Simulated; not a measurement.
Computed results, one entry a study.

```json
{"subject": "How BP (F-43m) expands on warming", "lattice_ang": [[0.0, 2.2452, 2.2452], [2.2452, 0.0, 2.2452], [2.2452, 2.2452, 0.0]], "atoms": [["B", 0.0, 0.0, 0.0], ["P", 0.25, 0.25, 0.25]], "method": "DFT LDA, scalar-relativistic, plane waves, PAW", "program": "unnamed code", "settings_of_one_run": "cutoff 487.2 eV, 12×12×12 k-mesh, fixed occupations, highest temperature 800 K, menu sort converge, 6×6×6 q-mesh", "cost": "7 runs, 73 min in all on 4 threads of Arm Neoverse N1, shared host (the runs of this entry)", "notes": "The program’s warnings: phonon interpolation lacks quadrupole term and thermal expansion settings.", "results": {"settings_of_these_figures": "LDA, 487.2 eV, k 12×12×12, q 6×6×6", "volume_expansion_coefficient_at_298_k": "8.724 1e-6/K", "c_p_at_298_k": "14.54 J/mol-atom/K", "entropy_at_298_k": "9.858 J/mol-atom/K", "isothermal_bulk_modulus_at_298_k": "171.1 GPa", "grueneisen_parameter_at_298_k": "0.7077", "volume_at_298_k": "11.43 Å³/atom", "principal_linear_expansion_coefficients_at_298_k": "2.908, 2.908, 2.908 1e-6/K"}}
```

[Logs are printed without paths, hosts, clocks, repeated set-up lines and the standing remarks that a program may print on its own settings, such as how far it seeks lower states.]

[Hosts, paths, dates, database ids (printed as entryN), source tags and the programs' standing remarks are cut or masked in the printed files.]

[A step with changed settings may run another functional than the one named; its input shows which.]
